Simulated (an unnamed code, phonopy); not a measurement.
## RbBr: highest at Gamma without the LO-TO term against volume, fitted and tested on a withheld row

The database entry behind the starting cell differs from later determinations by our own check (about 0.5 % short), so it need not match the best structure at ambient conditions.

System: RbBr, 1 Rb and 1 Br in the cell, space group Fm-3m. From the study “RbBr (Fm-3m): phonons against volume”.

Method: DFT LDA, scalar-relativistic, plane waves, PAW (unnamed code). Settings shared by all rows: cutoff 420 eV.

Computed values, one withheld:

```tsv
volume (Å³/atom)	highest at Gamma without the LO-TO term (cm⁻¹)
35.954	106.35
36.51	102.76
37.066	99.25
37.622	95.82
38.178	?
38.92	88.12
```

**Question.** Fit the rows given and predict the highest at Gamma without the LO-TO term at volume = 38.178 Å³/atom.

**Law.** A mode with a constant Grüneisen parameter γ obeys ln ω = const − γ ln V, a straight line in u = ln(V/37.622). In symbols, ln ω = c0 + c1 u, with highest at Gamma without the LO-TO term in cm⁻¹.

**Fit.** Least squares on 5 rows: the means are -0.0112644 for u and 4.58758 for ln ω; the sums about the means are Sxx = 0.00369446 and Sxy = -0.00877504. So c1 = Sxy/Sxx = -2.3752 and c0 = 4.58758 − c1 × (-0.0112644) = 4.5608.

```tsv
volume (Å³/atom)	u	ln ω	computed	fit	computed − fit
35.954	-0.045349	4.6667	106.35	106.539	-0.189
36.51	-0.030003	4.6324	102.76	102.726	0.034
37.066	-0.014889	4.5976	99.25	99.103	0.147
37.622	0	4.5625	95.82	95.660	0.160
38.92	0.033919	4.4787	88.12	88.255	-0.135
```

The slope gives γ = −c1 = 2.38: the frequency falls as the cell expands.

**Prediction.** At volume = 38.178 Å³/atom, u = 0.01467, the fit gives ln ω = 4.5260, so the law predicts 92.384 cm⁻¹. The computed value is 92.47 cm⁻¹, 0.086 above the prediction (0.1 % of it). The row lies between fitted rows, so this is an interpolation.

Wall times in the study that this comes from, which may hold more runs than are used here (unnamed code, LDA, RbBr, 2 atoms, cutoff 420 eV), all on 4 threads of AMD EPYC 9R14 (Zen 4), shared host:

| run | k-mesh | q-mesh | runs | wall time |
| --- | --- | --- | --- | --- |
| SCF | 4×4×4 | – | 1 | 1.4 s |
| cell relaxation | 6×6×6 | – | 1 | 1.4 s |
| cell relaxation | 8×8×8 | – | 1 | 1.1 s |
| DFPT phonons | 8×8×8 | 4×4×4 | 6 | 51 to 68 s each |
| SCF | 8×8×8 | – | 5 | 0.41 to 0.64 s each |

[Logs are printed without paths, hosts, clocks, repeated set-up lines and the standing remarks that a program may print on its own settings, such as how far it seeks lower states.]

[Hosts, paths, dates, database ids (printed as entryN), source tags and the programs' standing remarks are cut or masked in the printed files.]

[A step with changed settings may run another functional than the one named; its input shows which.]
